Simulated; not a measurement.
# Ti_i (4-fold void) (0) in a 96-atom cell of TiO2 (Pbcn), part 2 of 2

One charge state (0) of a self-interstitial in TiO2 (Pbcn), run in a cell of 96 host atoms with 1 Ti put in.

Plane-wave PAW DFT, r2SCAN; relaxation and single points of a defect supercell.

So far: The starting structure; Relaxing the atoms, r2SCAN.

## Step 2: Relaxing the atoms, r2SCAN (continued)

Level of this step: plane-wave PAW DFT, r2SCAN; relaxation of all atoms of a defect supercell; PAW set soft_1.

The steps of the relaxation:

```
step  energy less that of the first step (eV)  largest force component (eV/Å)
   1                                   0.0000                         25.5707
   2                                  -8.4986                         14.7425
   3                                 -11.1763                          7.8731
   4                                 -12.5247                          0.6504
   5                                 -12.4821                          0.6694
   6                                 -12.6142                          0.1829
   7                                 -12.6213                          0.0668
   8                                 -12.6213                          0.0901
   9                                 -12.6252                          0.0446
  10                                 -12.6205                          0.0725
  11                                 -12.6262                          0.0419
  12                                 -12.6269                          0.0236
  13                                 -12.6272                          0.0130
```

Relaxation steps 5, 10 were tried and not accepted.

The atoms that moved most (Å, from the sites as typed, ahead of the random displacement, the mean shift of all atoms taken out):

```
atom      dx      dy      dz  length
Ti97  -0.561  -0.063  -0.036   0.566
Ti25   0.002  -0.266  -0.002   0.266
Ti52   0.257  -0.056  -0.034   0.265
 Ti4  -0.246  -0.063   0.032   0.256
Ti15  -0.017   0.113   0.097   0.150
 Ti3   0.033   0.108  -0.090   0.144
 O58   0.077  -0.018  -0.055   0.096
Ti51   0.045   0.050  -0.060   0.090
```

The largest force component ends at 0.0130 eV/Å, within the tolerance of 0.02 eV/Å. The energy fell by 12.63 eV, counted from the randomly displaced start.

Neighbours of Ti97 at the end:

```
atom  distance (Å)
 O31         1.967
 O30         1.969
 O12         1.975
  O9         1.980
 O10         1.996
 O23         1.998
Ti52         2.541
 Ti4         2.541
```

## Step 3: Levels and charges at this geometry

The relaxed structure is kept and the sampling changed to a 2×2×2 shifted mesh. This run also reports how far each state near the gap is spread, and the spin density at the nuclei.

The sampling is now a 2×2×2 shifted mesh.

q0_M2.point/input.yaml

```yaml
crystal:
  checkpoint: "../q0_M2.relax.run"
  host: checkpoint
basis:
  ecutwfc: 500
  xc_grid: 2
hamiltonian:
  xc: r2scan
  pseudopotentials: { kind: paw, paw: { folder: soft_1 } }
kpoints:
  mp_grid: { grid: [2, 2, 2], shift: [0.5, 0.5, 0.5] }
magnetization:
  spin_polarized: true
  initial_magnetization: 2
  spin_locking: { lock_magnetization: hard }
scf:
  occupations: { method: fermi_dirac, width: 0.01 }
  max_iter: 60
output:
  forces: true
  eigenvalues: true
  charged_corrections:
    epsilon: [8.12, 6.56, 7.66]
    static_epsilon: [96.87, 32.6, 88.33]
    defect_position: [0.312369, 0.062218, 0.378465]
  eigenstates: { localisation: true }
  populations: true
  efg: {}
  band_densities: [{ bands: [v1, v1] }, { bands: [c1, c1] }]
  write_density: true
  write_potential: true
  volumetric_format: npy
  elf: true
checkpoint:
  read: "../q0_M2.relax.run"
  write: "../q0_M2.point.run"
  compress: false
  write_wavefunctions: false
  write_every: 100000
```

Run with:

```
> dft run input.yaml --threads 5 --pin off --max-ram 37683MiB --backend cuda --events-out ev --progress --plain --runs-dir out
```

Numbers of over 12 decimals in the logs are rounded to 6 here.

Output:

```text
[...]
crystal.checkpoint: the structure is that of <dir>, a `relax` run, at its step 13: its result, under r2scan at a charge of 0 e; 97 atoms read, 0 with a starting moment; crystal.structure_sha256 for this input is
[...]
concurrent solve slots: 4 of 5 are kept, ahead of what memory takes: no pass of the eigensolver takes more rounds on 4
[...]
GPU FFT provider: cuFFT
GPU libraries: cuBLAS 13.8.2, cuFFT 12.4.0, cuSOLVER 12.3.4
Crystal: 97 atoms, lattice volume = 981.528 Å³
Basis set: ecut = 500 eV, 24899 PW (Γ), exchange–correlation on 144×162×144 points (8 copies of the dense FFT grid, shifted against one another)
Bands: 488, of which v1, the nominal top of the filled ones, is band 390 counted from 1 (389 counted from 0)
Symmetry: 1 space group operations
[...]
k-points: 4 of 8 (time reversal used)
[...]
Stability of the state it starts from, as read at its close in the collinear treatment: not read, because the mixer in use, unlike msr1, does not test its closes by its own steps (another_mixer); its run was given moments
Starting moments: Σ|m| = 2 μB on 97 of 97 sites; this step starts from the density that it was given
[...]
GPU buffer pool allocated for 419904 grid points (all kernels)
[...]
SCF iter  12: F=-119187.178836 eV  HF=-119187.178836 eV  |F-HF|=1.63e-8  |Δ(HF+E_count)|=   4.11e-8  Δρ=8.92e-7 (↑8.92e-7 ↓8.49e-7)  dr2=1.59e-8  dr2_τ=5.02e-10  dr2_m=6.61e-10  M=2.000 μB ∫|m|=2.577 μB  ethr=6.11e-12  ⟨swp⟩=10.0  Hψ=21710  notcnv=0
SCF 1 converged in 12 iterations: F = -119187.178836 eV  dr2 = 1.59e-8
[...]
this state was not tested for a lower state beside it, because the mixer in use, unlike msr1, does not test its closes by its own steps (another_mixer; see scf.mixing.algorithm and scf.lower_state_search)
SCF converged after 12 iterations
Magnetization: 2.0000 μB (391.0000 up, 389.0000 down)
Absolute magnetization: 2.5882 μB (∫|ρ↑−ρ↓|, with the PAW one-centre terms)
[...]
Per-site moments (μB) at R_I (Å): [(0.010016, 0.762019), (0.017371, 0.769627), (0.238388, 0.781421), [... 94 left out ...]
Free energy (F): -119187.178836 eV
[...]
Internal energy: -119187.177945 eV  (E = F + TS)
E sigma→0 (E₀):  -119187.178390 eV
Entropy (-TS):   -0.000891 eV (-0.009 meV/atom)
Fermi energy:    11.985930 (↑ 11.986018, ↓ 11.795870) eV
[...]
--- Forces (eV/Å), atoms counted from 1 ---
  atom   1  Ti    -0.00052020    -0.00353799    -0.03083049
  atom   2  Ti    -0.00697237    -0.02139026    -0.03046163
  [... 6 atoms left out ...]
  atom   9  O     -0.01049988     0.02343938     0.00191345
  atom  10  O     -0.00006401    -0.02120844    -0.05463867
  [... 1 atom left out ...]
  atom  12  O     -0.00895473     0.01490646     0.02060437
  [... 2 atoms left out ...]
  atom  15  Ti    -0.00981368     0.02085517    -0.01719308
  [... 7 atoms left out ...]
  atom  23  O      0.00377678    -0.02312337     0.02757863
  [... 1 atom left out ...]
  atom  25  Ti     0.02110794     0.00935860    -0.01597577
  [... 4 atoms left out ...]
  atom  30  O     -0.01405070    -0.00484297     0.03893675
  atom  31  O      0.01731424    -0.00848790    -0.01511925
  [... 20 atoms left out ...]
  atom  52  Ti    -0.01876936     0.02413692     0.01995783
  [... 44 atoms left out ...]
  atom  97  Ti     0.01600506    -0.01861221     0.00289608
  max |Σ_I F_I| component: 6.27e-3 eV/Å
--- PAW observables at the nuclei: V_zz in 10²¹ V/m², potentials from the cell's mean, atoms counted from 1 ---
  [... 16 lines on atoms farther from the defect left out ...]
  atom   9  O  V_zz =    +2.228802   η = 0.6026   by run symmetry: allowed
            electrostatic potential = -625.147213 V   contact ρ = 2155.710231 e/Å³   contact ρ_s (e/Å³): all electrons -0.003472, valence -0.000213
  atom  10  O  V_zz =    -3.340325   η = 0.3816   by run symmetry: allowed
[...]
atom  12  O  V_zz =    +2.306535   η = 0.6858   by run symmetry: allowed
[...]
atom  15  Ti V_zz =    +2.185617   η = 0.7734   by run symmetry: allowed
[...]
atom  23  O  V_zz =    -3.348395   η = 0.3960   by run symmetry: allowed
[...]
atom  25  Ti V_zz =    +1.222560   η = 0.8958   by run symmetry: allowed
[...]
atom  30  O  V_zz =    -3.292138   η = 0.5654   by run symmetry: allowed
[...]
atom  31  O  V_zz =    -3.315831   η = 0.5600   by run symmetry: allowed
[...]
atom  52  Ti V_zz =    +2.911865   η = 0.0394   by run symmetry: allowed
[...]
atom  97  Ti V_zz =    -4.557841   η = 0.2744   by run symmetry: allowed
[...]
--- Band table (eV; the first three rows and the last of 8) ---
[...]
[... further k-points left out ...]
--- Löwdin populations: 97 sites ---
  site symbol       q [e]    m [muB]
     0     Ti     10.5240     0.0170
     1     Ti     10.5152     0.0264
  [... 6 atoms left out ...]
     8      O      6.7503     0.0017
     9      O      6.7628    -0.0072
  [... 1 atom left out ...]
    11      O      6.7521     0.0022
  [... 2 atoms left out ...]
    14     Ti     10.6068     0.3760
  [... 7 atoms left out ...]
    22      O      6.7646    -0.0065
  [... 1 atom left out ...]
    24     Ti     10.6539     0.4269
  [... 4 atoms left out ...]
    29      O      6.7422    -0.0075
    30      O      6.7431    -0.0080
  [... 20 atoms left out ...]
    51     Ti     10.6092    -0.0284
  [... 44 atoms left out ...]
    96     Ti     10.9085     0.2511
  spilling = 0.003226 (of n_electrons = 780.000000)
--- Band densities, each state counted as filled ---
  window                                       electrons  max residual (eV)  cut levels
  bands: [v1, v1]                    1.000000 + 1.000000             1.3e-4           0
  bands: [c1, c1]                    1.000000 + 1.000000             1.2e-4           0
```

Run time: 33 s. Hardware: 1 × NVIDIA H100 80GB HBM3 with 5 threads of AMD EPYC 7R13 (Zen 3), shared host; peak memory 3.6 GiB.

In the SCF lines HF is the Harris–Foulkes energy and dr2 the Hartree energy of the density residual, in eV; the loop may stop once dr2 is under the threshold and the program's other checks hold. Hψ counts applications of the Hamiltonian.

Under r2SCAN at a 2×2×2 shifted mesh the largest force component on this structure is 0.06 eV/Å.

States next to the filling edge at the first k-point, on the run's own zero (eigenstates.tsv). The participation number counts the atoms that a state is spread over, of 97; bands count from 0.

```
spin  band  energy (eV)  occupation  participation  largest share on  share
down   383        8.584        1.00           48.0               O44   0.04
down   384        8.612        1.00           42.8               O72   0.05
down   385        8.634        1.00           40.1               O84   0.05
down   386        8.649        1.00           34.9                O6   0.06
down   387        8.720        1.00           53.2               O56   0.03
down   388       11.511        1.00           10.8              Ti97   0.22
down   389       12.075        0.00           27.1              Ti73   0.07
down   390       12.103        0.00           28.7              Ti28   0.07
down   391       12.124        0.00           38.8              Ti73   0.05
down   392       12.142        0.00           36.7              Ti62   0.05
down   393       12.155        0.00           37.9              Ti27   0.05
  up   385        8.634        1.00           39.9               O84   0.05
  up   386        8.650        1.00           35.2                O6   0.06
  up   387        8.723        1.00           53.1               O56   0.03
  up   388       11.313        1.00           10.6              Ti97   0.20
  up   389       11.651        1.00           11.8              Ti25   0.17
  up   390       11.924        1.00           13.4              Ti15   0.17
  up   391       12.031        0.01           29.5              Ti25   0.07
  up   392       12.073        0.00           28.5              Ti28   0.06
  up   393       12.086        0.00           34.1              Ti13   0.07
  up   394       12.118        0.00           37.6              Ti73   0.05
  up   395       12.130        0.00           34.6              Ti27   0.06
```

Under r2SCAN at the first k-point of a 2×2×2 shifted mesh, the highest filled state is spin up, spread over 13 of 97 atoms, and the lowest empty one, 0.11 eV above it, is spin up, spread over 29 of 97 atoms.

Löwdin populations of the atoms near the centre, and their excess over far atoms of the same element, which can also hold differences between inequivalent host sites (the log counts sites from 0):

```
atom  distance from the centre (Å)  electrons  excess
Ti97                          0.56     10.909   0.393
 O23                          1.68      6.765   0.057
  O9                          1.70      6.750   0.042
 O31                          1.74      6.743   0.035
Ti52                          1.98     10.609   0.093
 O12                          2.27      6.752   0.044
 O30                          2.38      6.742   0.034
 O10                          2.40      6.763   0.055
```

The largest moments in the atoms' spheres: Ti25 0.29, Ti15 0.25, Ti3 0.24, Ti97 0.16, Ti13 0.14, Ti50 0.03 μB.

Contact couplings A = (2/3) μ0 ge μB gN μN ρs / (2S h), for each element's most abundant magnetic isotope:

```
atom  isotope  distance from the centre (Å)  contact spin density (e/Å³)  A (MHz)
Ti25     47Ti                          2.80                       -0.378      7.1
Ti15     47Ti                          2.85                       -0.330      6.2
 Ti3     47Ti                          2.89                       -0.323      6.0
Ti97     47Ti                          0.56                       -0.277      5.2
Ti13     47Ti                          5.74                       -0.176      3.3
 O43      17O                          4.29                       0.0270     -1.2
 O42      17O                          4.66                       0.0266     -1.2
 O22      17O                          3.71                      -0.0222      1.0
 O11      17O                          3.38                      -0.0216      1.0
 O10      17O                          2.40                      -0.0212      1.0
```

Spin density in the ac plane at fractional y = 0.062, through the centre, with atoms of Ti and O within 0.45 Å of it.

Values in e/Å³, 13 rows by 16 columns, each cell a mean:
```
 0.00  0.00  0.00  0.00  0.00  0.00  0.00  0.00  0.01  0.00  0.00  0.00  0.00  0.00  0.00  0.00
 0.01  0.00  0.00  0.00  0.00  0.00  0.00  0.01  0.02  0.01  0.00  0.00  0.00  0.00  0.00  0.01
 0.00  0.00  0.00  0.00  0.00  0.00  0.00  0.00  0.00  0.00  0.00  0.00  0.00  0.00  0.00  0.01
 0.00 -0.01 -0.01  0.00  0.00  0.00  0.00  0.00  0.00  0.00  0.00  0.00  0.00  0.00  0.00  0.00
 0.00  0.00  0.00  0.00  0.00  0.00  0.00  0.00  0.00  0.00  0.00  0.00  0.00  0.00  0.00  0.00
 0.00  0.00  0.00  0.01  0.00  0.00 -0.01  0.00  0.00  0.00  0.00  0.00  0.00  0.00  0.00  0.00
 0.00  0.00  0.01  0.03  0.01  0.00  0.00  0.00  0.00  0.00  0.00  0.00  0.00  0.00  0.00  0.00
-0.02 -0.01  0.00  0.10  0.08  0.00 -0.01 -0.02  0.00  0.00  0.00  0.00  0.00  0.00 -0.01 -0.02
-0.01 -0.01  0.00  0.03  0.14  0.02 -0.01 -0.01 -0.01 -0.01  0.00  0.00  0.00  0.00 -0.01 -0.01
 0.00  0.00  0.00  0.00  0.03  0.02  0.00  0.00  0.00  0.00  0.00  0.00  0.00  0.00  0.00  0.00
 0.00 -0.01 -0.01  0.00  0.01  0.01  0.00  0.00  0.00  0.00  0.00  0.00  0.00  0.00  0.00  0.00
 0.00  0.00  0.00  0.00  0.00  0.00  0.00  0.00  0.00  0.00  0.00  0.00  0.00  0.00  0.00  0.00
 0.00  0.00  0.00  0.00  0.00  0.00 -0.01  0.00  0.00  0.00  0.00  0.00  0.00  0.00  0.00  0.00
```
Columns run along a (9.1 Å), rows up along c (9.8 Å). Atoms in or near the plane, at fractional coordinates: Ti at (0.97, 0.38), O at (0.12, 0.21), O at (0.39, 0.04), Ti at (0.00, 0.87), O at (0.11, 0.71), O at (0.38, 0.54), Ti at (0.53, 0.37), O at (0.62, 0.20), O at (0.89, 0.04), Ti at (0.50, 0.88), O at (0.61, 0.71), O at (0.88, 0.55), Ti at (0.25, 0.37).

ELF of down spins in the ac plane at fractional y = 0.062, through the centre, with atoms of Ti and O within 0.45 Å of it. It is the smooth field of the valence electrons, not physical close to the nuclei.

Ten even steps from '_' (0.01) to '@' (0.80), each cell a mean:
```
..____________==%%@@%%==::..__________..**@@@@##--
##++..__________::--::++%%%%==__________..--::::**
%%@@--______________::%%%%@@##..______________**@@
%%##::....__________::##@@%%++....____________++@@
++--==##**::__________::==----**##==..________..==
::##@@@@@@##..__________..++@@@@@@%%--____________
**@@##**@@%%::__________--@@@@++%%@@++__________..
++@@%%%%@@##..____..____::%%@@%%@@%%--____....____
..**@@@@##--__..==****--__==%%@@%%++..__--####**..
....----::____==@@@@@@%%--__::==--..__--%%@@@@@@**
::__________::%%@@####@@**..__________**@@##**@@%%
..__________::##@@##%%@@++____________++@@@@%%@@**
..________..::--**%%%%**::..__________::##%%##==--
##--....::**%%##------::**%%++..________..::::**%%
@@**::::**@@%%@@**::::++%%%%@@++____________++%%%%
%%==::::==%%%%%%++::..==%%%%%%==..__________--%%@@
--::****--==**--........==++====++==..________::++
--%%@@@@%%++..____________--##@@@@@@==____________
**@@##++@@%%--__________::%%@@**##@@##..__________
==@@@@%%@@##..____....__..##@@##%%@@++______..____
..++@@@@##--__..==####==__--%%@@@@**..__::**##**::
....::--::____==@@@@@@@@==__::====..__..**@@@@@@##
==__________..##@@****@@##..__________==@@%%++%%@@
::__________..##@@%%%%@@++..__________==@@@@##@@%%
```
Columns run along a (9.1 Å), rows up along c (9.8 Å). Atoms in or near the plane, at fractional coordinates: Ti at (0.97, 0.38), O at (0.12, 0.21), O at (0.39, 0.04), Ti at (0.00, 0.87), O at (0.11, 0.71), O at (0.38, 0.54), Ti at (0.53, 0.37), O at (0.62, 0.20), O at (0.89, 0.04), Ti at (0.50, 0.88), O at (0.61, 0.71), O at (0.88, 0.55), Ti at (0.25, 0.37).

Electrostatic potential energy in the ac plane at fractional y = 0.062, through the centre, with atoms of Ti and O within 0.45 Å of it. With pseudopotentials it is smooth inside the atoms' cores, unlike the true potential.

Ten even steps from '_' (-33 eV) to '@' (15 eV), each cell a mean:
```
**##%%@@@@@@@@@@@@##****++**##@@@@@@@@@@@@%%**##**
..--**%%@@@@@@@@@@%%**--__..==##@@@@@@@@@@@@%%++::
____==%%@@@@@@@@@@%%++______::**@@@@@@@@@@@@##::__
__..++%%@@@@@@@@@@%%**..____--##@@@@@@@@@@@@##--__
--==##%%@@@@@@@@@@@@%%++--==**%%@@@@@@@@@@@@%%**--
##**----##@@@@@@@@@@@@%%%%##++--++%%@@@@@@@@@@%%%%
@@==____--%%@@@@@@@@@@@@@@##::__..**@@@@@@@@@@@@@@
@@**::..==%%%%@@@@@@@@@@@@%%--..::##%%%%@@@@@@@@@@
@@@@####%%%%%%%%@@@@@@@@@@@@%%####%%%%%%%%%%%%@@@@
@@@@@@@@@@%%%%%%##==++%%@@@@@@@@@@%%%%%%##----**@@
@@@@@@@@@@@@@@%%--__..++@@@@@@@@@@@@@@@@++..__::%%
%%@@@@@@@@%%%%%%==....++@@@@@@@@@@@@@@@@##::..==%%
**##%%@@%%**++**##++**####**##%%@@@@@@@@@@##****++
..==##%%++::..::++%%%%++::..::++%%@@@@@@@@%%++::__
__--####--______--####--______--##@@@@@@@@%%==____
__--####==______--####==______==%%@@@@@@@@%%==..__
==##%%##**==::--**%%%%**--::==**%%@@@@@@@@@@##==--
%%##--::++####%%%%@@@@%%%%##**====%%@@@@@@@@@@%%%%
@@++____::%%%%@@@@@@@@@@@@%%--__..++@@@@@@@@@@@@@@
@@##::..==%%%%@@@@@@@@@@@@@@==....++%%%%@@@@@@@@@@
@@@@%%##%%%%%%%%@@@@@@@@@@@@%%****%%%%%%%%@@@@@@@@
@@@@@@@@@@%%%%%%##====##@@@@@@@@@@%%%%%%%%++--++@@
@@@@@@@@@@@@@@%%--____==@@@@@@@@@@@@@@@@**..__..##
@@@@@@@@@@@@@@@@++....++%%%%@@@@@@@@@@@@%%::__::##
```
Columns run along a (9.1 Å; values clipped at the 3rd and 97th percentile), rows up along c (9.8 Å). Atoms in or near the plane, at fractional coordinates: Ti at (0.97, 0.38), O at (0.12, 0.21), O at (0.39, 0.04), Ti at (0.00, 0.87), O at (0.11, 0.71), O at (0.38, 0.54), Ti at (0.53, 0.37), O at (0.62, 0.20), O at (0.89, 0.04), Ti at (0.50, 0.88), O at (0.61, 0.71), O at (0.88, 0.55), Ti at (0.25, 0.37).

From the caveats of place-levels on the r2SCAN run of this state at a 2×2×2 shifted mesh, each cut to its opening words:

- charge 0 (2 μB): its displacements don't fall off away from the defect: farther atoms stand 0.014 Å off the host's places
- charge 0 (2 μB): flagged: stability check not made

## Step 4: Outcome

* charge: 0
* total moment: 2.00 μB, locked in the input
* energy gained in the first finished relaxation of this state as set up: 12.63 eV, from the start as set up
* largest displacement from the places given at the start: 0.57 Å
* neighbours of Ti97: O 1.97, O 1.97, O 1.97, O 1.98, O 2.00, O 2.00 Å
* highest filled state at the first k-point: spin up, spread over 13 of 97 atoms
* lowest empty state at the first k-point: 0.11 eV above it, spin up, spread over 29 of 97 atoms
* largest moment in an atom's sphere: 0.29 μB on Ti25
* largest contact hyperfine coupling: 7.1 MHz (47Ti, Ti25)

**Reading.** At charge 0 the cell relaxes by 12.63 eV from its start (a figure that depends in part on that start) in its first finished relaxation; after the last one (r2SCAN) atoms stand up to 0.57 Å from the places given at the start; at the first k-point the highest filled state is spread over 13 of 97 atoms and the lowest empty one lies 0.11 eV above it. place-levels (r2SCAN) holds charge 0 at 2 μB (lowest) and 0 μB (0.08 eV over the lowest), and puts (+1/0) at 3.08 eV above the valence top, with a gap of 3.05 eV. The energy fell by 12.627 eV from the randomly displaced start; against the sites as typed, Ti97 ends farthest off, by 0.57 Å, once the mean shift is taken out. Keep in mind: r2SCAN makes the gap too small and tends to spread out bound carriers.

[Logs are printed without paths, hosts, clocks, repeated set-up lines and the standing remarks that a program may print on its own settings, such as how far it seeks lower states.]

[Hosts, paths, dates, database ids (printed as entryN), source tags and the programs' standing remarks are cut or masked in the printed files.]

[A defect's name tells the site on which it was built; relaxed atoms can leave that site.]

[For some hosts the program warned that the k-mesh of the response run may be too coarse for force constants and the static dielectric constant; such warnings are not shown here.]
